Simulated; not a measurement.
**The vacancy V_Cs in CsHgF3 (Pm-3m) at charge 0**

How does the lattice of CsHgF3 (Pm-3m) respond to V_Cs at charge 0, and which states lie at the filling edge? The model is a cell of 40 host atoms with 1 Cs taken out.

Method: plane-wave PAW DFT, PBEsol and LDA; relaxation and single points of a defect supercell.

## 1. Starting point

The cell holds 39 atoms: 7 Cs, 8 Hg and 24 F. Its edges and angles: a = 9.143 Å, b = 9.143 Å, c = 9.143 Å, α = 90.0°, β = 90.0°, γ = 90.0°. It derives from CsHgF3 (space group Pm-3m). Nearest the centre at fractional (0.500, 0.500, 0.500): F39 at 3.23 Å, F28 at 3.23 Å, F35 at 3.23 Å, F29 at 3.23 Å, F19 at 3.23 Å, F20 at 3.23 Å, F15 at 3.23 Å, F9 at 3.23 Å.

Screening for the image-charge correction: ε∞ = 3.33, ε0 = 15.26, computed on the host (DFPT, PBEsol).

The cell's shortest repeat is 9.1 Å.

The total moment is held at 1 μB.

## 2. Relaxation, PBEsol

Each atom starts 0.08 Å or so off its site in a random direction: a symmetric start keeps its symmetry, and would miss off-centre moves and Jahn–Teller distortions. Forces are taken at the zone centre alone. The electron count is odd, so at least one spin is unpaired; this run locks the moment at 1 μB.

File q0_M1.relax/input.yaml:

```yaml
crystal:
  lattice:
    - [9.1429157, 0.0, 0.0]
    - [0.0, 9.1429157, 0.0]
    - [0.0, 0.0, 9.1429157]
  atoms:
    - { symbol: Cs, position: [0.0, 0.0, 0.0] }
    - { symbol: Hg, position: [0.25, 0.25, 0.25] }
    - { symbol: F, position: [0.0, 0.25, 0.25] }
    - { symbol: F, position: [0.25, 0.25, 0.0] }
    - { symbol: F, position: [0.25, 0.0, 0.25] }
    - { symbol: Cs, position: [0.0, 0.0, 0.5] }
    - { symbol: Hg, position: [0.25, 0.25, 0.75] }
    - { symbol: F, position: [0.0, 0.25, 0.75] }
    - { symbol: F, position: [0.25, 0.25, 0.5] }
    - { symbol: F, position: [0.25, 0.0, 0.75] }
    - { symbol: Cs, position: [0.0, 0.5, 0.0] }
    - { symbol: Hg, position: [0.25, 0.75, 0.25] }
    - { symbol: F, position: [0.0, 0.75, 0.25] }
    - { symbol: F, position: [0.25, 0.75, 0.0] }
    - { symbol: F, position: [0.25, 0.5, 0.25] }
    - { symbol: Cs, position: [0.0, 0.5, 0.5] }
    - { symbol: Hg, position: [0.25, 0.75, 0.75] }
    - { symbol: F, position: [0.0, 0.75, 0.75] }
    - { symbol: F, position: [0.25, 0.75, 0.5] }
    - { symbol: F, position: [0.25, 0.5, 0.75] }
    - { symbol: Cs, position: [0.5, 0.0, 0.0] }
    - { symbol: Hg, position: [0.75, 0.25, 0.25] }
    - { symbol: F, position: [0.5, 0.25, 0.25] }
    - { symbol: F, position: [0.75, 0.25, 0.0] }
    - { symbol: F, position: [0.75, 0.0, 0.25] }
    - { symbol: Cs, position: [0.5, 0.0, 0.5] }
    - { symbol: Hg, position: [0.75, 0.25, 0.75] }
    - { symbol: F, position: [0.5, 0.25, 0.75] }
    - { symbol: F, position: [0.75, 0.25, 0.5] }
    - { symbol: F, position: [0.75, 0.0, 0.75] }
    - { symbol: Cs, position: [0.5, 0.5, 0.0] }
    - { symbol: Hg, position: [0.75, 0.75, 0.25] }
    - { symbol: F, position: [0.5, 0.75, 0.25] }
    - { symbol: F, position: [0.75, 0.75, 0.0] }
    - { symbol: F, position: [0.75, 0.5, 0.25] }
    - { symbol: Hg, position: [0.75, 0.75, 0.75] }
    - { symbol: F, position: [0.5, 0.75, 0.75] }
    - { symbol: F, position: [0.75, 0.75, 0.5] }
    - { symbol: F, position: [0.75, 0.5, 0.75] }
  host:
    repeats: [2, 2, 2]
    atoms:
      - { symbol: Cs, position: [0.0, 0.0, 0.0] }
      - { symbol: Hg, position: [0.5, 0.5, 0.5] }
      - { symbol: F, position: [0.0, 0.5, 0.5] }
      - { symbol: F, position: [0.5, 0.5, 0.0] }
      - { symbol: F, position: [0.5, 0.0, 0.5] }
basis:
  ecutwfc: 420
  xc_grid: 2
hamiltonian:
  xc: pbesol
kpoints:
  mp_grid: { grid: [1, 1, 1] }
magnetization:
  spin_polarized: true
  initial_magnetization: 1
  spin_locking: { lock_magnetization: hard }
scf:
  occupations: { method: fixed }
  max_iter: 60
output:
  forces: true
  charged_corrections:
    epsilon: 3.33
    static_epsilon: 15.26
    defect_position: [0.5, 0.5, 0.5]
relax:
  f_tol: 0.01
  max_steps: 80
  random_displacement: { amplitude: 0.08, seed: 7923 }
checkpoint:
  write: "../q0_M1.relax.run"
  compress: false
  write_wavefunctions: true
  write_every: 100000
```

Run with:

```
$ dft run input.yaml --threads 4 --pin off --max-ram 6594MiB --backend cpu --events-out ev --progress --plain --runs-dir out
```

Numbers of over 12 decimals in the logs are rounded to 6 here.

The program printed:

```text
[... repeated set-up lines and file paths are left out, and long positions are rounded to six places ...]
Engine: dft, aarch64-unknown-linux-gnu
Pseudopotentials: kind: paw
Pseudopotential: Cs, paw, valence charge 9, recommended cutoff 420 eV (normal), Cs.paw
Pseudopotential: Hg, paw, valence charge 20, recommended cutoff 420 eV (normal), Hg.paw
Pseudopotential: F, paw, valence charge 7, recommended cutoff 420 eV (normal), F.paw
Functional definition: PBEsol
  exchange = pbesol_x
  correlation = pbesol_c
Crystal: 39 atoms, lattice volume = 764.283 Å³
Basis set: ecut = 420 eV, 14939 PW (Γ), exchange–correlation on 128×128×128 points (8 copies of the dense FFT grid, shifted against one another)
Bands: 236, of which v1, the nominal top of the filled ones, is band 196 counted from 1 (195 counted from 0)
Symmetry: 1 space group operations
k-points: 1
Non-local potential: Cs, projectors of the file, l = 0: 3, l = 1: 2, l = 2: 2, l = 3: 2
Non-local potential: Hg, projectors of the file, l = 0: 3, l = 1: 2, l = 2: 2, l = 3: 1
Non-local potential: F, projectors of the file, l = 0: 2, l = 1: 2, l = 2: 1
PAW form: soft (Blöchl's): semilocal exchange-correlation on the pseudo side does not see the compensation charge
PAW frozen core: Cs, regenerated for the run's functional, and the local potential with it (the file was generated under x = pbe(κ = 0.804, μ = 0.219515), c = pbe(β = 0.066725))
PAW frozen core: Hg, regenerated for the run's functional, and the local potential with it (the file was generated under x = pbe(κ = 0.804, μ = 0.219515), c = pbe(β = 0.066725))
PAW frozen core: F, regenerated for the run's functional, and the local potential with it (the file was generated under x = pbe(κ = 0.804, μ = 0.219515), c = pbe(β = 0.066725))
PAW one-centre angular grid: Cs, 194 points (default); XC on 64 Gauss nodes
PAW one-centre angular grid: Hg, 590 points (default); XC on 64 Gauss nodes
PAW one-centre angular grid: F, 110 points (default); XC on 64 Gauss nodes
Initial density: superposition of atomic densities (chi_scale 0.1, normalization cell, long waves kept (reshape's long-wave potential 0.32 eV rms))
Starting moments: Σ|m| = 1 μB on 39 of 39 sites
Initial wavefunctions: pseudopotential atomic-orbital guess
Functional: x = pbesol(κ = 0.804, μ = 0.123457), c = pbesol(β = 0.046)
SCF iter   1: F=—  HF=-167730.643205 eV  |F-HF|=—  |Δ(HF+E_count)|=         —  Δρ=1.02e-1 (↑9.85e-2 ↓1.02e-1)  dr2=2.73e2  dr2_m=1.58e-1  M=1.000 μB ∫|m|=1.090 μB  β_m=0.30  ethr=3.10e-3  ⟨swp⟩=4.0  Hψ=1522  notcnv=0  defer=72
preconditioner: auto → Resta (q_TF=auto, 2.440 Å⁻¹)  ε∞=4.3  [insulator: Δε(μ)=0.029 eV  Ē_g=13.319 eV  n_scr=178 (ndim 8)  ℏωp=24.3 eV  f_vac=0.077  ε∞_Penn≈4.3]
spin=Collinear: Resta preconditioning applied to the charge; magnetization (m = ρ↑ − ρ↓) channel mixes plain (no charge-response kernel on spin).
[...]
SCF iter   8: F=—  HF=-167662.865022 eV  |F-HF|=—  |Δ(HF+E_count)|=   8.35e-2  Δρ=8.45e-3 (↑2.31e-3 ↓8.45e-3)  dr2=7.68e-1  dr2_m=8.70e-2  M=1.000 μB ∫|m|=1.183 μB  β_m=0.38  ethr=3.26e-4  ⟨swp⟩=2.0  Hψ=538  notcnv=0  defer=77
SCF iter   9: F=—  HF=-167662.813693 eV  |F-HF|=—  |Δ(HF+E_count)|=   5.13e-2  Δρ=1.01e-2 (↑1.27e-3 ↓1.01e-2)  dr2=1.32e0  dr2_m=1.71e-1  M=1.000 μB ∫|m|=1.220 μB  β_m=0.36  ethr=1.96e-4  ⟨swp⟩=2.0  Hψ=467  notcnv=0  defer=77
SCF iter  10: F=—  HF=-167662.817609 eV  |F-HF|=—  |Δ(HF+E_count)|=   3.92e-3  Δρ=8.21e-3 (↑1.15e-3 ↓8.21e-3)  dr2=7.83e-1  dr2_m=1.06e-1  M=1.000 μB ∫|m|=1.185 μB  β_m=0.33  ethr=1.96e-4  ⟨swp⟩=2.0  Hψ=408  notcnv=0  defer=76
[...]
SCF iter  51: F=-167662.589897 eV  HF=-167662.775382 eV  |F-HF|=1.85e-1  |Δ(HF+E_count)|=   1.35e-4  Δρ=4.94e-3 (↑9.84e-5 ↓4.94e-3)  dr2=2.12e-1  dr2_m=4.26e-2  M=1.000 μB ∫|m|=1.175 μB  β_m=0.02  ethr=5.45e-5  ⟨swp⟩=1.0  Hψ=406  notcnv=0  defer=66
SCF iter  52: F=-167662.439672 eV  HF=-167662.775525 eV  |F-HF|=3.36e-1  |Δ(HF+E_count)|=   1.42e-4  Δρ=5.98e-3 (↑1.00e-4 ↓5.98e-3)  dr2=3.75e-1  dr2_m=6.22e-2  M=1.000 μB ∫|m|=1.183 μB  β_m=0.00  ethr=5.43e-5  ⟨swp⟩=1.0  Hψ=406  notcnv=0  defer=66
SCF iter  53: F=-167662.348399 eV  HF=-167662.777756 eV  |F-HF|=4.29e-1  |Δ(HF+E_count)|=   2.23e-3  Δρ=6.68e-3 (↑1.12e-4 ↓6.68e-3)  dr2=4.78e-1  dr2_m=7.74e-2  M=1.000 μB ∫|m|=1.187 μB  β_m=0.01  ethr=5.43e-5  ⟨swp⟩=1.0  Hψ=406  notcnv=0  defer=66
SCF iter  54: F=-167662.357567 eV  HF=-167662.777801 eV  |F-HF|=4.20e-1  |Δ(HF+E_count)|=   4.46e-5  Δρ=6.50e-3 (↑1.12e-4 ↓6.50e-3)  dr2=4.66e-1  dr2_m=7.33e-2  M=1.000 μB ∫|m|=1.188 μB  β_m=0.01  ethr=5.43e-5  ⟨swp⟩=1.0  Hψ=406  notcnv=0  defer=66
SCF iter  55: F=-167662.366276 eV  HF=-167662.777055 eV  |F-HF|=4.11e-1  |Δ(HF+E_count)|=   7.45e-4  Δρ=6.51e-3 (↑1.12e-4 ↓6.51e-3)  dr2=4.57e-1  dr2_m=7.37e-2  M=1.000 μB ∫|m|=1.188 μB  β_m=0.00  ethr=5.43e-5  ⟨swp⟩=1.0  Hψ=406  notcnv=0  defer=66
SCF iter  56: F=-167662.433118 eV  HF=-167662.777399 eV  |F-HF|=3.44e-1  |Δ(HF+E_count)|=   3.44e-4  Δρ=6.63e-3 (↑1.23e-4 ↓6.63e-3)  dr2=3.92e-1  dr2_m=7.60e-2  M=1.000 μB ∫|m|=1.184 μB  β_m=0.03  ethr=5.43e-5  ⟨swp⟩=1.0  Hψ=406  notcnv=0  defer=66
SCF iter  57: F=-167662.393519 eV  HF=-167662.776367 eV  |F-HF|=3.83e-1  |Δ(HF+E_count)|=   1.03e-3  Δρ=6.39e-3 (↑1.16e-4 ↓6.39e-3)  dr2=4.27e-1  dr2_m=7.14e-2  M=1.000 μB ∫|m|=1.182 μB  β_m=0.01  ethr=5.43e-5  ⟨swp⟩=1.0  Hψ=406  notcnv=0  defer=66
SCF iter  58: F=-167662.431514 eV  HF=-167662.778279 eV  |F-HF|=3.47e-1  |Δ(HF+E_count)|=   1.91e-3  Δρ=6.50e-3 (↑1.33e-4 ↓6.50e-3)  dr2=3.92e-1  dr2_m=7.28e-2  M=1.000 μB ∫|m|=1.181 μB  β_m=0.02  ethr=5.43e-5  ⟨swp⟩=1.0  Hψ=886  notcnv=0
SCF iter  59: F=-167662.355765 eV  HF=-167662.777462 eV  |F-HF|=4.22e-1  |Δ(HF+E_count)|=   8.18e-4  Δρ=6.72e-3 (↑1.15e-4 ↓6.72e-3)  dr2=4.71e-1  dr2_m=7.83e-2  M=1.000 μB ∫|m|=1.187 μB  β_m=0.01  ethr=5.43e-5  ⟨swp⟩=1.0  Hψ=886  notcnv=0
SCF iter  60: F=-167662.426241 eV  HF=-167662.776470 eV  |F-HF|=3.50e-1  |Δ(HF+E_count)|=   9.91e-4  Δρ=6.14e-3 (↑9.58e-5 ↓6.14e-3)  dr2=3.91e-1  dr2_m=6.57e-2  M=1.000 μB ∫|m|=1.183 μB  β_m=0.02  ethr=5.43e-5  ⟨swp⟩=1.0  Hψ=886  notcnv=0
Error: did not converge after 60 iterations: dr2 = 3.91e-1 (threshold 2.50e-6), under the density mixer `msr1`, which `scf.mixing.algorithm: auto` chose by the deck's other keys (a typed `msr1` with `scf.mixing.negative_modes: turned` turns such directions [...]
```

The job ended after 34 s (4 threads of Arm Neoverse V2, shared host; peak memory 1.2 GiB).

Residual by cycle:

cycle, log10 residual and a bar from the least value:
```
        1        2.4 ##############################
        6        0.1 ######
       12        0.0 ####
       17       -0.3 #
       22       -0.2 ##
       28       -0.3 ##
       33       -0.2 ##
       39       -0.3 ##
       44       -0.4 
       49       -0.4 
       55       -0.3 #
       60       -0.4
```

The run stopped without converging, so none of its numbers is a property of the system.

After 60 cycles the residual stands at 0.39, against 0.30 at cycle 31 and a least value of 0.21. The cap of 60 cycles in the input ended the loop.

The program's message: “Error: did not converge after 60 iterations: dr2 = 3.91e-1 (threshold 2.50e-6), under the density mixer `msr1`, which `scf.mixing.algorithm: auto` chose by the deck's other keys (a typed `msr1` with ` …”

[end of part 1 of 4]

[Logs are printed without paths, hosts, clocks, repeated set-up lines and the standing remarks that a program may print on its own settings, such as how far it seeks lower states.]

[Hosts, paths, dates, database ids (printed as entryN), source tags and the programs' standing remarks are cut or masked in the printed files.]

[A defect's name tells the site on which it was built; relaxed atoms can leave that site.]

[For some hosts the program warned that the k-mesh of the response run may be too coarse for force constants and the static dielectric constant; such warnings are not shown here.]
